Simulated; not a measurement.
# Ni3Sn2S2: parallel and opposed starts, part 2 of 2

Wanted: the moments of Ni3Sn2S2 and the energy of each order that was tried.

Plane-wave spin-polarised DFT; first run at PBE; each input names its own settings.

So far. Step 2 (Order 1, typed as ferro +++): The run ends non-magnetic by the rule used here (no moment over 0.15 μB; the largest is 0.000).

## Step 3: Order 2, typed as antiferro q=(0,0,1/2) +−+−+−

Level of this step: PBE; plane-wave spin-polarised DFT, collinear, PAW, self-consistent single point; PAW set soft_1.

Wavevectors q are in fractions of the reciprocal vectors of the first cell as typed.

Now an order with opposed moments, at the same cutoff and smearing.

This order needs a doubled cell of 14 atoms.

input.yaml reads:

```yaml
crystal:
  lattice:
    - [2.72972395, 1.5760068573, 4.3895359142]
    - [-2.72972395, 1.5760068573, 4.3895359142]
    - [0.0, -6.3040274294, 8.7790718284]
  atoms:
    - { symbol: Ni, position: [0.0, 0.5, 0.25], spin: 1.0 }
    - { symbol: Ni, position: [0.0, 0.5, 0.75], spin: -1.0 }
    - { symbol: Ni, position: [0.5, 0.0, 0.25], spin: 1.0 }
    - { symbol: Ni, position: [0.5, 0.0, 0.75], spin: -1.0 }
    - { symbol: Ni, position: [0.5, 0.5, 0.0], spin: 1.0 }
    - { symbol: Ni, position: [0.5, 0.5, 0.5], spin: -1.0 }
    - { symbol: Sn, position: [0.5, 0.5, 0.25] }
    - { symbol: Sn, position: [0.5, 0.5, 0.75] }
    - { symbol: Sn, position: [0.0, 0.0, 0.0] }
    - { symbol: Sn, position: [0.0, 0.0, 0.5] }
    - { symbol: S, position: [0.215, 0.215, 0.1075] }
    - { symbol: S, position: [0.215, 0.215, 0.6075] }
    - { symbol: S, position: [0.785, 0.785, 0.3925] }
    - { symbol: S, position: [0.785, 0.785, 0.8925] }
magnetization:
  spin_polarized: true
kpoints:
  mp_grid: { grid: [8, 8, 4] }
hamiltonian:
  xc: pbe
  pseudopotentials: { kind: paw, paw: { folder: soft_1 } }
scf:
  occupations: { method: fermi_dirac, width: 0.05 }
  lower_state_search: "off"
checkpoint:
  write: ground.run
  compress: false
  write_wavefunctions: false
  write_every: 100000
```

Run with:

```sh
dft run input.yaml --threads 4 --pin off --max-ram 15360MiB --backend cpu --events-out ev --progress --plain --runs-dir out
```

Numbers of over 12 decimals in the logs are rounded to 6 here.

The log of the run:

```text
[...]
Crystal: 14 atoms, lattice volume = 226.609 Å³
Basis set: ecut = 420 eV, 4417 PW (Γ)
Bands: 117, of which v1, the nominal top of the filled ones, is band 94 counted from 1 (93 counted from 0)
Symmetry: 2 space group operations
[...]
k-points: 78 of 256 (time reversal used)
[...]
Starting moments: Σ|m| = 6 μB on 6 of 14 sites
Starting magnetic order: antiferromagnet; a translation exchanges its spin sublattices: spin-degenerate at every k-point
[...]
the translation (0, 0, 0.5) carries every atom to within crystal.symmetry.tolerance of an atom of its element with the starting moment reversed, but both spin channels are solved: the dense FFT box has an odd point count along it
SCF iter   1: F=—  HF=-62766.616014 eV  |F-HF|=—  |Δ(HF+E_count)|=         —  Δρ=1.35e-1 (↑1.35e-1 ↓1.35e-1)  dr2=1.21e2  dr2_m=9.05e0  M=0.000 μB ∫|m|=0.837 μB  β_m=0.30  ethr=3.10e-3  ⟨swp⟩=6.3  Hψ=73942  notcnv=0  defer=886
[...]
SCF iter  24: F=-62748.927820 eV  HF=-62748.927820 eV  |F-HF|=5.28e-9  |Δ(HF+E_count)|=   2.99e-9  Δρ=8.34e-7 (↑8.34e-7 ↓8.30e-7)  dr2=5.42e-9  dr2_m=1.33e-11  M=0.000 μB ∫|m|=0.000 μB  ethr=1.50e-11  ⟨swp⟩=1.0  Hψ=38938  notcnv=0
[...]
SCF 1 converged in 24 iterations: F = -62748.927820 eV  dr2 = 5.42e-9
[...]
SCF converged after 24 iterations
an eigenvalue changed by more than its tolerance at an iteration that met the thresholds in force, so the SCF went on 1 time: the last check found none over its tolerance
Magnetization: 0.0000 μB (94.0000 up, 94.0000 down)
Absolute magnetization: 0.0000 μB (∫|ρ↑−ρ↓|, with the PAW one-centre terms)
[...]
Per-site moments (μB) at R_I (Å): [(1.551891554072548e-6, 0.914230), (-3.850437728580759e-7, 0.914230), (1.5518915541103006e-6, 0.914230), (-3.8504377287330747e-7, 0.914230), (3.731194773293477e-7, 0.914230), (4.6735150471658253e-7, 0.914230), (-5.08956462739853e-9, 1.114575), (6.004778128151796e-8, 1.114575), (8.932168211540797e-9, 1.126011), (2.5011263350580742e-8, 1.126011), (5.3378229026626626e-8, 0.914230), (1.001598074245694e-7, 0.914230), (1.1585380805224369e-7, 0.914230), (3.758930328694548e-8, 0.914230)]
Free energy (F): -62748.927820 eV
[...]
Internal energy: -62748.856903 eV  (E = F + TS)
E sigma→0 (E₀):  -62748.892361 eV
Entropy (-TS):   -0.070917 eV (-5.065 meV/atom)
Fermi energy:    13.247147 eV
[...]
```

Run time: 4.7 min. Hardware: 4 threads of Arm Neoverse V1, shared host; peak memory 2.7 GiB.

The site moment vanishes on all atoms.

The run ends non-magnetic by the rule used here (no moment over 0.15 μB; the largest is 0.000).

## Step 4: Order 3, typed as antiferro q=(0,1/2,1/2) +−+−+−

A self-consistent run from these starting moments shows which magnetic state they lead to.

This order needs a doubled cell of 14 atoms.

This run holds the same structure in another cell (b 5.404 → 10.808 Å, c 10.808 → 9.328 Å, α 60.7 → 30.3°, β 60.7 → 55.4°).

input.yaml, the sections that differ from step 3:

```yaml
crystal:
  lattice:
    - [2.72972395, 1.5760068573, 4.3895359142]
    - [-5.4594479, 3.1520137146, 8.7790718284]
    - [-2.72972395, -1.5760068574, 8.7790718284]
  atoms:
    - { symbol: Ni, position: [0.0, 0.0, 0.5], spin: 1.0 }
    - { symbol: Ni, position: [0.0, 0.5, 0.5], spin: -1.0 }
    - { symbol: Ni, position: [0.5, 0.75, 0.5], spin: 1.0 }
    - { symbol: Ni, position: [0.5, 0.25, 0.5], spin: -1.0 }
    - { symbol: Ni, position: [0.5, 0.25, 0.0], spin: 1.0 }
    - { symbol: Ni, position: [0.5, 0.75, 0.0], spin: -1.0 }
    - { symbol: Sn, position: [0.5, 0.0, 0.5] }
    - { symbol: Sn, position: [0.5, 0.5, 0.5] }
    - { symbol: Sn, position: [0.0, 0.0, 0.0] }
    - { symbol: Sn, position: [0.0, 0.5, 0.0] }
    - { symbol: S, position: [0.215, 0.0, 0.215] }
    - { symbol: S, position: [0.215, 0.5, 0.215] }
    - { symbol: S, position: [0.785, 0.0, 0.785] }
    - { symbol: S, position: [0.785, 0.5, 0.785] }
kpoints:
  mp_grid: { grid: [8, 4, 8] }
# magnetization, hamiltonian, scf, checkpoint: as in step 3
```

The log of the run:

```text
[...]
Free energy (F): -62748.927811 eV
[...]
Internal energy: -62748.856894 eV  (E = F + TS)
E sigma→0 (E₀):  -62748.892352 eV
Entropy (-TS):   -0.070917 eV (-5.065 meV/atom)
Fermi energy:    13.247143 eV
[...]
[key lines of the parts left out:]
SCF converged after 21 iterations
Magnetization: 0.0000 μB (94.0000 up, 94.0000 down)
```

Run time: 2.3 min. Hardware: 4 threads; peak memory 2.5 GiB; 9 min of CPU time.

The site moment vanishes on all atoms.

The run ends non-magnetic by the rule used here (no moment over 0.15 μB; the largest is 0.000).

## Step 5: Run 4 (antiferro q=(0,1/2,1/2) +−+−−+)

This order needs a doubled cell of 14 atoms.

input.yaml, as its differences from that of step 4:

```diff
@@ -10,4 +10,4 @@
     - { symbol: Ni, position: [0.5, 0.25, 0.5], spin: -1.0 }
-    - { symbol: Ni, position: [0.5, 0.25, 0.0], spin: 1.0 }
-    - { symbol: Ni, position: [0.5, 0.75, 0.0], spin: -1.0 }
+    - { symbol: Ni, position: [0.5, 0.25, 0.0], spin: -1.0 }
+    - { symbol: Ni, position: [0.5, 0.75, 0.0], spin: 1.0 }
     - { symbol: Sn, position: [0.5, 0.0, 0.5] }
```

The log of the run:

```text
[...]
Crystal: 14 atoms, lattice volume = 226.609 Å³
Basis set: ecut = 420 eV, 4419 PW (Γ), FFT grids on a1, a2−a3, −a1+a3
Bands: 117, of which v1, the nominal top of the filled ones, is band 94 counted from 1 (93 counted from 0)
Symmetry: 2 space group operations
[...]
k-points: 86 of 256 (time reversal used)
[...]
Free energy (F): -62748.927811 eV
[...]
Internal energy: -62748.856894 eV  (E = F + TS)
E sigma→0 (E₀):  -62748.892352 eV
Entropy (-TS):   -0.070917 eV (-5.066 meV/atom)
Fermi energy:    13.247151 eV
[...]
[key lines of the parts left out:]
SCF converged after 20 iterations
Magnetization: 0.0000 μB (94.0000 up, 94.0000 down)
```

Elapsed: 2 min, on 4 threads; peak memory 2.5 GiB; 7.9 min of CPU time.

The run ends non-magnetic by the rule used here (no moment over 0.15 μB; the largest is 0.000).

## Step 6: Summary of results

* lowest state found: non-magnetic
* starts that kept a moment: 0 of 4

What this shows: None of the 4 starts keeps a moment, so these runs find no magnetism at this level; orders in larger cells may still exist. The runs' energies spread over under 0.001 meV an atom.

**Limits.** Only free energies at a smearing of 0.05 eV are compared; with states at the Fermi level the differences shift at zero width. Only 1 distinct collinear end states were compared; further patterns, canted and longer-period orders are not in the ranking. The cell is a database entry; whether it is the phase that this substance takes at low temperature was not checked, so the results belong to this structure alone. The program's own search for lower states was off in the run that this rests on. This state has no gap, for one spin at least. Whether the real crystal is a metal was not checked: correlation or a distortion that this level or cell lacks can open a gap in such compounds.

[Logs and program files are shortened in this print: banners, set-up blocks, solver, clock and traceback lines can be left out without a mark of their own.]

[Logs are printed without paths, hosts, clocks, repeated set-up lines and the standing remarks that a program may print on its own settings, such as how far it seeks lower states.]

[Hosts, paths, dates, database ids (printed as entryN), source tags and the programs' standing remarks are cut or masked in the printed files.]

[Where a cell is said to come from a database of computed structures, the database is the Materials Project.]
